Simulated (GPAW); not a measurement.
**BaF2 (Frankdicksonite): dielectric function**

What do local fields and a kernel do to the response of BaF2 (Frankdicksonite)?

Calculated with GPAW 26.7.0; PBE and many-body steps on it, plane waves.

This is a report of a sequence of runs, with most program output left out.

**1. The structure**

It takes space group Fm-3m (No. 225, cubic). The conventional cell has a = 6.200 Å, b = 6.200 Å, c = 6.200 Å, α = 90.00°, β = 90.00°, γ = 90.00°. Nearest to Ba lie 8 F at 2.68 Å. Nearest to F lie 4 Ba at 2.68 Å. Farther neighbours and most contacts between anions are not listed.

Coordinates:

```cif
data_structure
_symmetry_space_group_name_H-M 'P 1'
_symmetry_Int_Tables_number 1
_cell_length_a 4.3841
_cell_length_b 4.3841
_cell_length_c 4.3841
_cell_angle_alpha 60.000
_cell_angle_beta 60.000
_cell_angle_gamma 60.000
_cell_volume 59.58
loop_
_atom_site_label
_atom_site_type_symbol
_atom_site_fract_x
_atom_site_fract_y
_atom_site_fract_z
_atom_site_occupancy
Ba1 Ba 0.00000 0.00000 0.00000 1
F2 F 0.25000 0.25000 0.25000 1
F3 F 0.75000 0.75000 0.75000 1
```

The cell and positions come from the Crystallography Open Database and are kept as given unless a step says otherwise. Spin-orbit coupling is left out unless a step names it.

**2. Empty states on the mesh, 8×8×8 mesh, 79 bands**

This step: GPAW 26.7.0; DFT, PBE, plane waves, PAW.

The sums over transitions need many empty states on a uniform mesh; this step solves for them.

File run.py:

```python
import json
import numpy as np
from gpaw.mpi import world
from gpaw import GPAW

calc = GPAW('gs.gpw').fixed_density(kpts={'size': (8, 8, 8), 'gamma': True},
    nbands=92,
    convergence={'bands': 79},
    txt='nscf.txt')
calc.write('full.gpw', mode='all')
res = {}
kpts = calc.get_ibz_k_points()
res['kpts'] = kpts
res['eigenvalues'] = [calc.get_eigenvalues(kpt=k) for k in range(len(kpts))]
res['n_electrons'] = calc.get_number_of_electrons()

if world.rank == 0:
    with open('result.json', 'w') as f:
        json.dump(res, f, default=lambda x: x.tolist())
```

Started as:

```bash
$ mpirun -n 4 gpaw python run.py
```

Wall time 36 s (4 MPI ranks of Arm Neoverse V1, shared host); peak memory 0.81 GiB; 2.4 min of CPU time.

This step gave:

* gap: 6.783 eV
* k of the valence top: 0.5, 0.25, 0.25
* k of the conduction bottom: 0, 0, 0
* least direct gap: 6.865 eV
* k points computed: 29
* lowest point of the top converged band, above the valence top: 59.6530 eV

On this mesh the gap is 6.783 eV.

**3. RPA response**

The response function is computed on a frequency grid, with local fields up to the given cutoff.

This step: linear response, RPA, on PBE, plane waves, PAW.

File run.py:

```python
import json
import numpy as np
from gpaw.mpi import world
from gpaw.response.df import DielectricFunction

df = DielectricFunction('full.gpw',
    ecut=50,
    nbands=79,
    eta=0.2,
    frequencies={'type': 'nonlinear', 'domega0': 0.05, 'omega2': 10.0},
    intraband=False,
    txt='df.txt')
res = {'optical': {}, 'eels': []}
for d in 'x':
    y0, y = df.get_dielectric_function(direction=d, xc='RPA', filename=None)
    res['optical'][d] = [y0.real, y0.imag, y.real, y.imag]
res['w'] = df.get_frequencies()
for q_c in [[0.125, 0, 0], [0.25, 0, 0], [0.5, 0, 0], [0.75, 0, 0], [1.25, 0, 0]]:
    res['eels'].append(df.get_eels_spectrum(q_c=q_c, xc='RPA', filename=None))

if world.rank == 0:
    with open('result.json', 'w') as f:
        json.dump(res, f, default=lambda x: x.tolist())
```

Started as:

```bash
$ mpirun -n 4 gpaw python run.py
```

Wall time 35 s (4 MPI ranks); peak memory 1.2 GiB; 2.3 min of CPU time.

This step gave:

```yaml
eps_at_zero_frequency: 2.263
the_same_without_local_fields: 2.499
```

The static value is 2.26.

The ε₂ has structure finer than the step of the table below, so its rows give means over 1 eV, whole bins alone (the curve runs from 0 to 39.8 eV). Peaks (eV: height): xx, no local fields 9.8: 3.84, 11.8: 2.37, 17.6: 4.31, 19.6: 3.34; xx, local fields 9.8: 3.46, 11.8: 2.13, 19.0: 1.52, 22.8: 2.50.

RPA, broadening 0.2 eV. Table of ε₂ by photon energy; means over each step:

```
photon energy (eV)  xx, no local fields  xx, local fields
                 1              0.00400           0.00340
                 2              0.00847           0.00722
                 3               0.0141            0.0121
                 4               0.0222            0.0191
                 5               0.0357            0.0311
                 6               0.0683            0.0604
                 7                0.287             0.261
                 8                0.872             0.787
                 9                 1.96              1.77
                10                 3.45              3.11
                11                 2.36              2.12
                12                 1.97              1.82
                13                0.809             0.758
                14                0.763             0.676
                15                 1.13             0.720
                16                 1.68             0.638
                17                 2.56             0.685
                18                 3.79              1.10
                19                 2.41              1.30
                20                 2.38             0.977
                21                0.932              1.53
                22                0.958              2.00
                23                0.633              2.15
                24                0.476              1.19
                25                0.407             0.707
                26                0.453             0.581
                27                0.354             0.478
                28                0.309             0.430
                29                0.288             0.415
                30                0.241             0.381
                31                0.288             0.415
                32                0.301             0.364
                33                0.270             0.328
                34                0.209             0.275
                35                0.191             0.239
                36                0.185             0.203
                37                0.247             0.218
                38                0.251             0.222
                39                0.171             0.184
```

The loss function, xx has structure finer than the step of the table below, so its rows give means over 2 eV, whole bins alone (the curve runs from 0 to 39.8 eV). Peaks (eV: height): 12.8: 0.927, 19.2: 0.439, 25.0: 1.45.

Optical limit, local fields. The loss function, xx by energy loss; means over each step:

```
energy loss (eV)  loss function, xx
               2            0.00138
               4            0.00329
               6            0.00918
               8             0.0608
              10              0.226
              12              0.561
              14              0.395
              16              0.265
              18              0.254
              20              0.327
              22              0.345
              24              0.888
              26               1.38
              28               1.04
              30              0.799
              32              0.778
              34              0.632
              36              0.432
              38              0.406
```

The -Im 1/eps(q) has structure finer than the step of the table below, so its rows give means over 2 eV, whole bins alone (the curve runs from 0 to 39.8 eV). Peaks (eV: height): q = 0.219 1/A 12.8: 0.867, 19.2: 0.448, 25.0: 1.37; q = 0.439 1/A 13.0: 0.776, 19.2: 0.455, 27.2: 1.26; q = 0.878 1/A 24.8: 0.873, 27.2: 0.926, 33.0: 0.726, 38.6: 0.627; q = 1.316 1/A 19.0: 0.330, 27.2: 0.625, 35.4: 0.621, 38.6: 0.742; q = 2.194 1/A 18.6: 0.228, 33.6: 0.291, 35.6: 0.350, 38.8: 0.369.

RPA, local fields; q along the first reciprocal vector. Table of -Im 1/eps(q) by energy loss; means over each step:

```
energy loss (eV)  q = 0.219 1/A  q = 0.439 1/A  q = 0.878 1/A  q = 1.316 1/A  q = 2.194 1/A
               2        0.00135        0.00126         9.9e-4         7.4e-4         3.5e-4
               4        0.00322        0.00300        0.00237        0.00175         8.0e-4
               6        0.00874        0.00768        0.00600        0.00444        0.00179
               8         0.0616         0.0619         0.0593         0.0450         0.0150
              10          0.220          0.201          0.157          0.130         0.0582
              12          0.537          0.470          0.283          0.167         0.0546
              14          0.382          0.355          0.254          0.163         0.0743
              16          0.262          0.255          0.218          0.168         0.0961
              18          0.253          0.251          0.239          0.232          0.167
              20          0.324          0.320          0.291          0.217          0.140
              22          0.347          0.347          0.311          0.217          0.127
              24          0.870          0.814          0.621          0.379          0.155
              26           1.31           1.15          0.795          0.507          0.201
              28           1.05           1.02          0.814          0.549          0.193
              30          0.799          0.795          0.703          0.541          0.229
              32          0.771          0.751          0.658          0.541          0.256
              34          0.638          0.653          0.640          0.565          0.270
              36          0.443          0.479          0.536          0.535          0.324
              38          0.412          0.434          0.558          0.610          0.348
```

**4. ALDA response**

This step: linear response, ALDA, on PBE, plane waves, PAW.

Edit run.py of step 3 so:

```diff
@@ -14,7 +14,7 @@
 for d in 'x':
-    y0, y = df.get_dielectric_function(direction=d, xc='RPA', filename=None)
+    y0, y = df.get_dielectric_function(direction=d, xc='ALDA', filename=None)
     res['optical'][d] = [y0.real, y0.imag, y.real, y.imag]
 res['w'] = df.get_frequencies()
-for q_c in [[0.125, 0, 0], [0.25, 0, 0], [0.5, 0, 0], [0.75, 0, 0], [1.25, 0, 0]]:
-    res['eels'].append(df.get_eels_spectrum(q_c=q_c, xc='RPA', filename=None))
+for q_c in [[0.5, 0, 0]]:
+    res['eels'].append(df.get_eels_spectrum(q_c=q_c, xc='ALDA', filename=None))
```

Started as:

```bash
$ mpirun -n 4 gpaw python run.py
```

The job ended after 12 s (4 MPI ranks; peak memory 1.2 GiB).

This step gave:

```yaml
eps_at_zero_frequency: 2.323
the_same_without_local_fields: 2.499
```

The static value is 2.32.

The ε₂ has structure finer than the step of the table below, so its rows give means over 1 eV, whole bins alone (the curve runs from 0 to 39.8 eV). Peaks (eV: height): xx, no local fields 9.8: 3.84, 11.8: 2.37, 17.6: 4.31, 19.6: 3.34; xx, local fields 9.8: 3.58, 11.8: 2.12, 18.8: 1.56, 21.2: 2.77.

ALDA, broadening 0.2 eV. Table of ε₂ by photon energy; means over each step:

```
photon energy (eV)  xx, no local fields  xx, local fields
                 1              0.00400           0.00359
                 2              0.00847           0.00764
                 3               0.0141            0.0128
                 4               0.0222            0.0202
                 5               0.0357            0.0331
                 6               0.0683            0.0649
                 7                0.287             0.288
                 8                0.872             0.884
                 9                 1.96              1.91
                10                 3.45              3.19
                11                 2.36              2.12
                12                 1.97              1.78
                13                0.809             0.726
                14                0.763             0.693
                15                 1.13             0.798
                16                 1.68             0.792
                17                 2.56             0.826
                18                 3.79              1.36
                19                 2.41              1.33
                20                 2.38              1.20
                21                0.932              2.24
                22                0.958              2.29
                23                0.633              1.78
                24                0.476             0.957
                25                0.407             0.622
                26                0.453             0.551
                27                0.354             0.448
                28                0.309             0.412
                29                0.288             0.398
                30                0.241             0.366
                31                0.288             0.396
                32                0.301             0.355
                33                0.270             0.316
                34                0.209             0.259
                35                0.191             0.228
                36                0.185             0.202
                37                0.247             0.230
                38                0.251             0.239
                39                0.171             0.185
```

**5. RPA response, local-field cutoff (8×8×8 mesh, 79 bands, screening to 15 eV, broadening 0.2 eV)**

This step: linear response, RPA, on PBE, plane waves, PAW.

Edit run.py of step 4 so:

```diff
@@ -6,3 +6,3 @@
 df = DielectricFunction('full.gpw',
-    ecut=50,
+    ecut=15,
     nbands=79,
@@ -14,3 +14,3 @@
 for d in 'x':
-    y0, y = df.get_dielectric_function(direction=d, xc='ALDA', filename=None)
+    y0, y = df.get_dielectric_function(direction=d, xc='RPA', filename=None)
     res['optical'][d] = [y0.real, y0.imag, y.real, y.imag]
@@ -18,3 +18,3 @@
 for q_c in [[0.5, 0, 0]]:
-    res['eels'].append(df.get_eels_spectrum(q_c=q_c, xc='ALDA', filename=None))
+    res['eels'].append(df.get_eels_spectrum(q_c=q_c, xc='RPA', filename=None))
```

Started as:

```bash
$ mpirun -n 4 gpaw python run.py
```

Wall time 10 s (4 MPI ranks); peak memory 1.1 GiB; 41 s of CPU time.

Numbers from this step:

```
ε at zero frequency           : 2.345
the same without local fields : 2.499
```

The static value is 2.35.

The ε₂ has structure finer than the step of the table below, so its rows give means over 2 eV, whole bins alone (the curve runs from 0 to 39.8 eV). Peaks (eV: height): xx, no local fields 9.8: 3.84, 11.8: 2.37, 17.6: 4.31, 19.6: 3.34; xx, local fields 9.8: 3.63, 11.8: 2.30, 18.8: 1.79, 20.8: 3.06, 22.4: 2.20.

RPA, broadening 0.2 eV. Table of ε₂ by photon energy; means over each step:

```
photon energy (eV)  xx, no local fields  xx, local fields
                 2              0.00861           0.00779
                 4               0.0228            0.0208
                 6               0.0853            0.0793
                 8                0.906             0.857
                10                 3.02              2.87
                12                 1.73              1.66
                14                0.775             0.694
                16                 1.61             0.679
                18                 3.34              1.35
                20                 2.04              1.89
                22                0.865              2.06
                24                0.473             0.933
                26                0.433             0.553
                28                0.308             0.406
                30                0.257             0.363
                32                0.299             0.389
                34                0.214             0.278
                36                0.196             0.229
                38                0.241             0.242
```

**6. RPA response, fewer bands (8×8×8 mesh, 14 bands, screening to 50 eV, broadening 0.2 eV)**

Edit run.py of step 5 so:

```diff
@@ -6,4 +6,4 @@
 df = DielectricFunction('full.gpw',
-    ecut=15,
-    nbands=79,
+    ecut=50,
+    nbands=14,
     eta=0.2,
@@ -17,3 +17,3 @@
 res['w'] = df.get_frequencies()
-for q_c in [[0.5, 0, 0]]:
+for q_c in []:
     res['eels'].append(df.get_eels_spectrum(q_c=q_c, xc='RPA', filename=None))
```

Started as:

```bash
$ mpirun -n 4 gpaw python run.py
```

Elapsed: 4.3 s, on 4 MPI ranks; peak memory 1.1 GiB.

Numbers from this step:

| Property | Result |
| --- | --- |
| ε at zero frequency | 1.453 |
| the same without local fields | 1.482 |

**7. RPA response, scissors (8×8×8 mesh, 79 bands, screening to 50 eV, broadening 0.2 eV)**

Edit run.py of step 6 so:

```diff
@@ -7,3 +7,3 @@
     ecut=50,
-    nbands=14,
+    nbands=79,
     eta=0.2,
@@ -11,2 +11,3 @@
     intraband=False,
+    eshift=1.0,
     txt='df.txt')
```

Started as:

```bash
$ mpirun -n 4 gpaw python run.py
```

It took 7.9 s on 4 MPI ranks; peak memory 1.2 GiB.

Numbers from this step:

```
ε at zero frequency           : 2.179
the same without local fields : 2.393
```

The static value is 2.18.

**8. RPA response, more bands than the file holds (8×8×8 mesh, 237 bands, screening to 30 eV, broadening 0.2 eV)**

Edit run.py of step 7 so:

```diff
@@ -6,4 +6,4 @@
 df = DielectricFunction('full.gpw',
-    ecut=50,
-    nbands=79,
+    ecut=30,
+    nbands=237,
     eta=0.2,
@@ -11,3 +11,2 @@
     intraband=False,
-    eshift=1.0,
     txt='df.txt')
```

Started as:

```bash
$ mpirun -n 4 gpaw python run.py
```

Wall time 12 s (4 MPI ranks); peak memory 0.58 GiB.

The run stopped with an error after 12 s.

The fault put into this input: more bands than the file holds.

**9. The runs together**

Times are wall times on 4 MPI ranks of Arm Neoverse V1, shared host, good to a factor of about two.

```
                                                                                           run  ε(0)  without local fields   time
                                                                                  RPA response  2.26                  2.50   35 s
                                                                                 ALDA response  2.32                  2.50   12 s
RPA response, local-field cutoff (8×8×8 mesh, 79 bands, screening to 15 eV, broadening 0.2 eV)  2.35                  2.50   10 s
       RPA response, fewer bands (8×8×8 mesh, 14 bands, screening to 50 eV, broadening 0.2 eV)  1.45                  1.48  4.3 s
          RPA response, scissors (8×8×8 mesh, 79 bands, screening to 50 eV, broadening 0.2 eV)  2.18                  2.39  7.9 s
```

**10. Results**

```
RPA response                                                                                   : ε(0) 2.26
ALDA response                                                                                  : ε(0) 2.32
RPA response, local-field cutoff (8×8×8 mesh, 79 bands, screening to 15 eV, broadening 0.2 eV) : ε(0) 2.35
RPA response, fewer bands (8×8×8 mesh, 14 bands, screening to 50 eV, broadening 0.2 eV)        : ε(0) 1.45
RPA response, scissors (8×8×8 mesh, 79 bands, screening to 50 eV, broadening 0.2 eV)           : ε(0) 2.18
```

What this shows: In the optical limit the electronic ε(0) is 2.26, against 2.50 without local fields. ALDA response: ε(0) = 2.32. RPA response, local-field cutoff (8×8×8 mesh, 79 bands, screening to 15 eV, broadening 0.2 eV): ε(0) = 2.35. RPA response, fewer bands (8×8×8 mesh, 14 bands, screening to 50 eV, broadening 0.2 eV): ε(0) = 1.45. RPA response, scissors (8×8×8 mesh, 79 bands, screening to 50 eV, broadening 0.2 eV): ε(0) = 2.18. ε(0) converges slowly with a Γ-centred mesh, and this one is not shown settled. Unless a shift is named, the levels are those of the density functional, and only a kernel with a long-range part can bind an exciton.

[Paths, hosts, dates, memory and timing lines, banners, echoed tables and standing remarks are left out of the program output.]

[Logs are printed without paths, hosts, clocks, repeated set-up lines and the standing remarks that a program may print on its own settings, such as how far it seeks lower states.]

[Runs of the session that timed out or met a known fault of the program may be left out.]

[Hosts, paths, dates, database ids (printed as entryN), source tags and the programs' standing remarks are cut or masked in the printed files.]
